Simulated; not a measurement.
# H_i (8-fold void) in Be2C (Fm-3m): charge-transition levels and formation energies

Wanted: the transition levels of a hydrogen interstitial in Be2C (Fm-3m), from a cell of 81 host atoms with 1 H put in.

Main program and level: unnamed code; place-levels on PBE runs: charge-transition levels and formation energies with image-charge correction and potential alignment at the atomic sites.

## (1) Starting point

The cell holds 82 atoms: 54 Be, 27 C and 1 H. Cell: a = 9.182 Å, b = 9.182 Å, c = 9.182 Å, α = 60.0°, β = 60.0°, γ = 60.0°. It derives from Be2C (space group Fm-3m). Nearest the centre at fractional (0.167, 0.833, 0.833): H82 at 0.00 Å, Be22 at 1.87 Å, Be16 at 1.87 Å, Be26 at 1.87 Å, Be53 at 1.87 Å, Be20 at 1.87 Å, Be79 at 1.87 Å, Be25 at 1.87 Å.

Structure file:

```xyz
82
Lattice="0.0000 6.4926 6.4926 6.4926 0.0000 6.4926 6.4926 6.4926 0.0000" Properties=species:S:1:pos:R:3 pbc="T T T"
Be    3.2463    3.2463    3.2463
Be    1.0821    1.0821    1.0821
C     0.0000    0.0000    0.0000
Be    5.4105    5.4105    3.2463
Be    3.2463    3.2463    1.0821
C     2.1642    2.1642    0.0000
Be    7.5747    7.5747    3.2463
Be    5.4105    5.4105    1.0821
C     4.3284    4.3284    0.0000
Be    5.4105    3.2463    5.4105
Be    3.2463    1.0821    3.2463
C     2.1642    0.0000    2.1642
Be    7.5747    5.4105    5.4105
Be    5.4105    3.2463    3.2463
C     4.3284    2.1642    2.1642
Be    9.7389    7.5747    5.4105
Be    7.5747    5.4105    3.2463
C     6.4926    4.3284    2.1642
Be    7.5747    3.2463    7.5747
Be    5.4105    1.0821    5.4105
C     4.3284    0.0000    4.3284
Be    9.7389    5.4105    7.5747
Be    7.5747    3.2463    5.4105
C     6.4926    2.1642    4.3284
Be   11.9031    7.5747    7.5747
Be    9.7389    5.4105    5.4105
C     8.6568    4.3284    4.3284
Be    3.2463    5.4105    5.4105
Be    1.0821    3.2463    3.2463
C     0.0000    2.1642    2.1642
Be    5.4105    7.5747    5.4105
Be    3.2463    5.4105    3.2463
C     2.1642    4.3284    2.1642
Be    7.5747    9.7389    5.4105
Be    5.4105    7.5747    3.2463
C     4.3284    6.4926    2.1642
Be    5.4105    5.4105    7.5747
Be    3.2463    3.2463    5.4105
C     2.1642    2.1642    4.3284
Be    7.5747    7.5747    7.5747
Be    5.4105    5.4105    5.4105
C     4.3284    4.3284    4.3284
Be    9.7389    9.7389    7.5747
Be    7.5747    7.5747    5.4105
C     6.4926    6.4926    4.3284
Be    7.5747    5.4105    9.7389
Be    5.4105    3.2463    7.5747
C     4.3284    2.1642    6.4926
Be    9.7389    7.5747    9.7389
Be    7.5747    5.4105    7.5747
C     6.4926    4.3284    6.4926
Be   11.9031    9.7389    9.7389
Be    9.7389    7.5747    7.5747
C     8.6568    6.4926    6.4926
Be    3.2463    7.5747    7.5747
Be    1.0821    5.4105    5.4105
C     0.0000    4.3284    4.3284
Be    5.4105    9.7389    7.5747
Be    3.2463    7.5747    5.4105
C     2.1642    6.4926    4.3284
Be    7.5747   11.9031    7.5747
Be    5.4105    9.7389    5.4105
C     4.3284    8.6568    4.3284
Be    5.4105    7.5747    9.7389
Be    3.2463    5.4105    7.5747
C     2.1642    4.3284    6.4926
Be    7.5747    9.7389    9.7389
Be    5.4105    7.5747    7.5747
C     4.3284    6.4926    6.4926
Be    9.7389   11.9031    9.7389
Be    7.5747    9.7389    7.5747
C     6.4926    8.6568    6.4926
Be    7.5747    7.5747   11.9031
Be    5.4105    5.4105    9.7389
C     4.3284    4.3284    8.6568
Be    9.7389    9.7389   11.9031
Be    7.5747    7.5747    9.7389
C     6.4926    6.4926    8.6568
Be   11.9031   11.9031   11.9031
Be    9.7389    9.7389    9.7389
C     8.6568    8.6568    8.6568
H    10.8210    6.4926    6.4926
```

Screening for the image-charge correction: ε∞ = 6.98, ε0 = 14.93, computed on the host (DFPT, PBE).

The cell's shortest repeat is 9.2 Å.

## (2) Charge states

Levels follow from differences of total energies between charge states, each relaxed by itself.

The atoms start from small random displacements, which break the site symmetry. Forces are taken at the zone centre alone. The cell holds 1 electron more than the neutral one, with a uniform background that keeps it neutral on the whole.

One of the inputs; charge, spin and start change from state to state.

Input file qm1.relax/input.yaml:

```yaml
crystal:
  lattice:
    - [0.0, 2.16419706, 2.16419706]
    - [2.16419706, 0.0, 2.16419706]
    - [2.16419706, 2.16419706, 0.0]
  atoms:
    - { symbol: Be, position: [0.75, 0.75, 0.75] }
    - { symbol: Be, position: [0.25, 0.25, 0.25] }
    - { symbol: C, position: [0.0, 0.0, 0.0] }
  supercell: [3, 3, 3]
  defects:
    - { interstitial: { symbol: H, position: [0.166667, 0.833333, 0.833333] } }
total_charge: -1
basis:
  ecutwfc: 420
  xc_grid: 2
hamiltonian:
  xc: pbe
kpoints:
  mp_grid: { grid: [1, 1, 1] }
scf:
  occupations: { method: fixed }
  max_iter: 60
output:
  forces: true
  charged_corrections: { epsilon: 6.98, static_epsilon: 14.93 }
relax:
  f_tol: 0.02
  max_steps: 80
  random_displacement: { seed: 8766 }
checkpoint:
  write: "../qm1.relax.run"
  compress: false
  write_wavefunctions: true
  write_every: 100000
```

Run with:

```console
$ dft run input.yaml --threads 2 --pin off --max-ram 3768MiB --backend cpu --events-out ev --progress --plain --runs-dir out
```

Defect states can disperse in a cell of this size, so the energy is taken again at a 2×2×2 shifted mesh, on the relaxed structure.

The run of this state that the levels use, under PBE:

Input file qm1.point/input.yaml:

```yaml
crystal:
  checkpoint: "../qm1.relax.run"
  host: checkpoint
total_charge: -1
basis:
  ecutwfc: 420
  xc_grid: 2
hamiltonian:
  xc: pbe
kpoints:
  mp_grid: { grid: [2, 2, 2], shift: [0.5, 0.5, 0.5] }
scf:
  occupations: { method: fermi_dirac, width: 0.01 }
  max_iter: 60
output:
  forces: true
  eigenvalues: true
  charged_corrections:
    epsilon: 6.98
    static_epsilon: 14.93
    defect_position: [0.166667, 0.833333, 0.833333]
  eigenstates: { localisation: true }
  populations: true
  band_densities: [{ bands: [v1, v1] }, { bands: [c1, c1] }]
  write_density: true
  write_potential: true
  volumetric_format: npy
  elf: true
checkpoint:
  read: "../qm1.relax.run"
  write: "../qm1.point.run"
  compress: false
  write_wavefunctions: false
  write_every: 100000
```

Relaxations under PBE at the zone centre alone; times on 2 threads of Arm Neoverse V2, shared host:

| charge | moment (μB) | occupations | outcome | steps | largest displacement against the far atoms (Å) | time |
| --- | --- | --- | --- | --- | --- | --- |
| −1 | 0 | fixed | converged | 5 | 0.05 | 21 s |
| 0 | 1 | fixed | converged | 10 | 0.07 | 1.9 min |
| +1 | 0 | fixed | not converged | - | - | 16 s |
| +1 | 0 | fermi-dirac | converged | 10 | 0.08 | 51 s |

Single points under PBE at a 2×2×2 shifted mesh; times on 2 threads of Arm Neoverse V2, shared host:

| charge | moment (μB) | occupations | outcome | time |
| --- | --- | --- | --- | --- |
| −1 | 0 | fermi-dirac | converged | 74 s |
| 0 | 1 | fermi-dirac | converged | 2.8 min |
| +1 | 0 | fermi-dirac | converged | 76 s |

Distances (Å) from H82 to the nearest atoms after relaxation with PBE:

| charge | moment (μB) | 1. | 2. | 3. | 4. | 5. | 6. |
| --- | --- | --- | --- | --- | --- | --- | --- |
| −1 | 0 | Be 1.82 | Be 1.82 | Be 1.82 | Be 1.82 | Be 1.83 | Be 1.83 |
| 0 | 1 | Be 1.80 | Be 1.81 | Be 1.83 | Be 1.83 | Be 1.83 | Be 1.83 |
| +1 | 0 | Be 1.80 | Be 1.80 | Be 1.83 | Be 1.83 | Be 1.83 | Be 1.83 |

## (3) place-levels, PBE

A charged cell interacts with its images and the background, and its potential has another zero than the host's. place-levels removes the first by a point-charge model, screened by the static dielectric constant since the ions have relaxed around the charge, and the second by comparing potentials at atoms far from the defect.

The host is a run of the defect-free crystal in the same cutoffs, grids and k-points, so that basis and sampling errors cancel in part in the differences. Chemical potentials are energies per atom of H (H2 molecule), run with the same functional and cutoff.

Input file levels.point.yaml:

```yaml
host:
  run: host.point.run
states: [qm1.point.run, q0_M1.point.run, qp1.point.run]
geometry_from:
  qm1.point.run: qm1.relax.run
  q0_M1.point.run: q0_M1.relax.run
  qp1.point.run: qp1.relax_smeared.run
chemical_potentials:
  H:
    energy: -15.87217
    dataset: "<sha256 of the dataset>"
```

Run with:

```console
$ dft place-levels levels.point.yaml -- --threads 2 --pin off --max-ram 3768MiB
```

Numbers of over 12 decimals in the logs are rounded to 6 here.

Log:

```text
[... repeated set-up lines and file paths are left out, and long positions are rounded to six places ...]
(+1/0) 0.000 eV above the valence edge (-0.572 eV without the band-filling correction), 1.171 eV under the conduction edge
(0/-1) 0.163 eV above the valence edge, 1.008 eV under the conduction edge
formation energy of charge +1: +3.587 eV with the Fermi level at the valence edge
formation energy of charge 0: +3.587 eV with the Fermi level at the valence edge
formation energy of charge -1: +3.749 eV with the Fermi level at the valence edge
  edges by pbe of host.levels_from (<dir>), its mesh sampled to repeats of 18.36 Å (the valence edge +0.220 eV and the conduction edge -0.504 eV from those of the host's own run), gap 1.171 eV; the host is sampled to repeats of 18.36 Å
  the defect's cells are sampled to repeats of 18.36 Å, like sampling
  charge +1: -11824.9608 eV with its correction of +0.171 eV, at epsilon 14.93, aligned at sites: +0.0006 eV, mean over 35 atomic sites at or beyond 4.59 Å from the defect at [0.1667, 0.8333, 0.8333], with +0.000000 for the charge's moments and without [...]
  states[2] (qp1.point.run): levels filled in part (TS 0.011 eV): its energy is of no whole electron's
  charge 0: +0.000 eV for its dipole among its images, +0.000 omitted
  states[1] (q0_M1.point.run): levels filled in part (TS 0.005 eV): its energy is of no whole electron's
  charge -1: -11806.1872 eV with its correction of +0.119 eV, at epsilon 14.93, aligned at sites: +0.0515 eV, mean over 35 atomic sites at or beyond 4.59 Å from the defect at [0.1667, 0.8333, 0.8333], with +0.000000 for the charge's moments and without [...]
  of states[2] (qp1.point.run): how wide its charge is, is not read beside other atoms or cores, and a band state would take no correction. [...]
  of states[1] (q0_M1.point.run): its sublattices stand up to 0.0080 Å off the host's, which by the two runs' forces adds about +0.03 eV to its energy against the host's, and moves the band edges: relax the crystal first, and build the cells on it
  of states[0] (qm1.point.run): how wide its charge is, is not read beside other atoms or cores, and a band state would take no correction. [...]
Finding the band edges on the unit cell
Warning: crystal.symmetry: narrowed to the stabiliser of the k-point mesh — unitary ops 48 → 12; [...]
scf.lower_state_search is light: the run mostly follows only what its SCF or, in some runs, a test of equal spin channels shows. [...]
Engine: dft, aarch64-unknown-linux-gnu
Pseudopotentials: kind: paw
Pseudopotential: Be, paw, valence charge 2, recommended cutoff 420 eV (normal), Be.paw, content sha256 <sha256 of the dataset>
Pseudopotential: C, paw, valence charge 4, recommended cutoff 420 eV (normal), C.paw, content sha256 <sha256 of the dataset>
Functional definition: PBE
  name "PBE"
  cite "Perdew, Burke & Ernzerhof, Phys. Rev. Lett. 77, 3865 (1996) doi:10.1103/PhysRevLett.77.3865"
  parent pbe
  parameter kappa = 0.804
  parameter beta = 0.066725
  exchange = pbe_x(kappa = kappa, mu = beta*pi^2/3)
  correlation = pbe_c(beta = beta)
Crystal: 3 atoms, lattice volume = 20.273 Å³
Basis set: ecut = 420 eV, 411 PW (Γ), exchange–correlation on 48×48×48 points (8 copies of the dense FFT grid, shifted against one another)
Bands: 8, of which v1, the nominal top of the filled ones, is band 4 counted from 1 (3 counted from 0)
Symmetry: 12 space group operations
k-points: 28 of 216
Non-local potential: Be, projectors of the file, l = 0: 2, l = 1: 2, l = 2: 1
Non-local potential: C, projectors of the file, l = 0: 2, l = 1: 2, l = 2: 1
PAW form: soft (Blöchl's): semilocal exchange-correlation on the pseudo side does not see the compensation charge
PAW one-centre angular grid: Be, 110 points (default); XC on 64 Gauss nodes
PAW one-centre angular grid: C, 110 points (default); XC on 64 Gauss nodes
Initial density: superposition of atomic densities (neutral atoms: chi_scale 0, normalization atom), corrected by the library's trained network
Initial wavefunctions: pseudopotential atomic-orbital guess
Functional: x = pbe(κ = 0.804, μ = 0.219515), c = pbe(β = 0.066725)
SCF iter   1: F=—  HF=-437.172266 eV  |F-HF|=—  |Δ(HF+E_count)|=         —  Δρ=6.93e-4  dr2=2.40e-5  ethr=1.77e-3  ⟨swp⟩=6.0  Hψ=1685  notcnv=0
all-band conjugate gradients solve this SCF's bands
preconditioner: auto → none  [insulator: Δε(μ)=1.893 eV  Ē_g=13.909 eV  σ=0.010 eV  W_gap=1.00  n_scr=0 (ndim 8)  ℏωp=23.3 eV  f_vac=0.000  D(μ)=0.00/eV (n_scr^D=0)  ε∞_Penn≈3.8]
SCF iter   2: F=—  HF=-437.172468 eV  |F-HF|=—  |Δ(HF+E_count)|=   2.03e-4  Δρ=3.51e-4  dr2=6.09e-6  ethr=3.00e-7  ⟨swp⟩=2.1  Hψ=643  notcnv=0
SCF iter   3: F=—  HF=-437.172447 eV  |F-HF|=—  |Δ(HF+E_count)|=   2.13e-5  Δρ=1.16e-4  dr2=2.96e-6  ethr=7.61e-8  ⟨swp⟩=2.0  Hψ=336  notcnv=0
SCF iter   4: F=—  HF=-437.172446 eV  |F-HF|=—  |Δ(HF+E_count)|=   8.79e-7  Δρ=3.04e-5  dr2=1.89e-7  ethr=3.70e-8  ⟨swp⟩=2.1  Hψ=314  notcnv=0
iter 5 did not close the SCF: its close was put off for the readings that it lacked (scf_convergence_deferred on its scf_iter line)
SCF iter   5: F=-437.172446 eV  HF=-437.172446 eV  |F-HF|=2.45e-9  |Δ(HF+E_count)|=   4.03e-8  Δρ=4.75e-6  dr2=4.30e-9  ethr=2.36e-9  ⟨swp⟩=2.2  Hψ=320  notcnv=0
SCF iter   6: F=-437.172446 eV  HF=-437.172446 eV  |F-HF|=1.02e-10  |Δ(HF+E_count)|=  5.50e-10  Δρ=9.50e-7  dr2=1.71e-10  ethr=5.37e-11  ⟨swp⟩=1.0  Hψ=658  notcnv=0
SCF 1 converged in 6 iterations: F = -437.172446 eV  dr2 = 1.71e-10
  greatest PAW one-centre occupation: 0.622 electrons in one spin orbital (limit 2), on the C atom at site 2 (counted from 0), in its partial waves of l = 0
NSCF: frozen V_eff on 32 k-points
NSCF: frozen V_eff on 32 k-points
[...]
SCF converged after 6 iterations
Free energy (F): -437.172446 eV
Harris-Foulkes:  -437.172446 eV  (|F-HF|=1.02e-10)
Internal energy: -437.172446 eV  (E = F + TS)
E sigma→0 (E₀):  -437.172446 eV
Fermi energy:    10.317386 eV
--- Per-component energies (eV) ---
  E_band       = 25.248912
  E_kinetic    = 135.310953
  E_local      = -87.331747  (includes V_loc(G=0)·N_el)
  E_nonlocal   = 35.300948
  E_hartree    = 27.453488
  E_xc         = -89.306891
  E_vxc        = -103.451708  (∫ρ·V_xc dr)
  E_paw        = -218.377726  (= ΣΔE_a)
  E_vpaw       = -9.486625  (= ΣTr[D̂ρ^β])
  E_aug_tail   = 0.000007  (compensation charges beyond the density's cutoff)
  E_ewald      = -240.221477
  E_smearing   = -0.000000  (= −TS)
  E_closure    = 0.000000  (closes the sum)
  Σ components = -437.172446   (vs F -437.172446, Δ=0.00e0)
  [band-id]    e_kinetic+e_local+e_nonlocal+2·e_hartree+e_vxc+e_vpaw+e_augmentation_tail = 25.248802   (vs E_band 25.248912, Δ=-1.10e-4)
--- Band table (eV; the first three rows and the last of 28) ---
  k-point 0: bands = ["-5.3329", "8.6147", "9.3720", "9.3720", "14.0503", "14.0503", "14.3658", "16.6096"]
  k-point 1: bands = ["-4.7504", "6.0533", "7.6971", "9.0942", "14.7217", "15.3569", "15.9221", "17.3562"]
  [... further k-points left out ...]
  band table: 8 of 8 bands, residual norms ≤ 1.0e-3 eV; checked for missing levels (by up to 4 random probe vectors, on a GPU possibly others besides, in at most 1 round, or by a solve in the whole basis): settled at every k-point
Analysis tables were printed to stdout; those that stand in <dir> are files there too
```

The job ended after 1.7 s (2 threads of Arm Neoverse V2, shared host).

In the SCF lines HF is the Harris–Foulkes energy and dr2 the Hartree energy of the density residual, in eV; the loop may stop once dr2 is under the threshold and the program's other checks hold. Hψ counts applications of the Hamiltonian.

Under PBE the gap is 1.17 eV, (+1/0) 0.00 (with band filling), (0/−1) 0.16 eV.

Levels between the charges placed, in eV above the valence top:

|  | gap (eV) | (+1/0) | (0/−1) |
| --- | --- | --- | --- |
| PBE | 1.17 | 0.00 | 0.16 |

Corrections by state:

| charge | moment (μB) | image terms and alignment (eV) | band filling (eV) | ε used | over the lowest of its charge, as the program ranks them, band filling apart (eV) |
| --- | --- | --- | --- | --- | --- |
| +1 | 0.0 | 0.171 | -0.572 | 14.93 | 0.000 |
| 0 | 1.0 | 0.000 | - | - | 0.000 |
| −1 | 0.0 | 0.119 | - | 14.93 | 0.000 |

From the program's caveats on the states, each cut to its opening words:

- charge +1, −1: how wide its charge is, is not read beside other atoms or cores, and a band state would take no correction
- charge +1: a band-filling correction moves a carrier to the host's band edge, which changes its energy by -0.572 eV
- charge +1: the host's ions (past the first shell or, of a walk that freed a part, those that it held) aren't shown at rest: they stand up to 0.022 Å off their sites, 0.13 [...]
- charge +1: its sublattices stand up to 0.0158 Å off the host's, which by the two runs' forces adds about +0.12 eV to its energy against the host's, and moves the band [...]
- charge +1: its displacements don't fall off away from the defect: farther atoms stand 0.016 Å off the host's places
- charge 0 (1 μB): its sublattices stand up to 0.0080 Å off the host's, which by the two runs' forces adds about +0.03 eV to its energy against the host's, and moves the band [...]

The host's formation energy from the elements is -0.278 eV per atom; it sets how far the chemical potentials can move.

(Continued in part 2 of 2.)

[Logs are printed without paths, hosts, clocks, repeated set-up lines and the standing remarks that a program may print on its own settings, such as how far it seeks lower states.]

[Hosts, paths, dates, database ids (printed as entryN), source tags and the programs' standing remarks are cut or masked in the printed files.]

[Where a table of states has a column of steps, it counts the stored structures, which are thinned; the runs took as many ionic steps or more.]

[A defect's name tells the site on which it was built; relaxed atoms can leave that site.]

[For some hosts the program warned that the k-mesh of the response run may be too coarse for force constants and the static dielectric constant; such warnings are not shown here.]
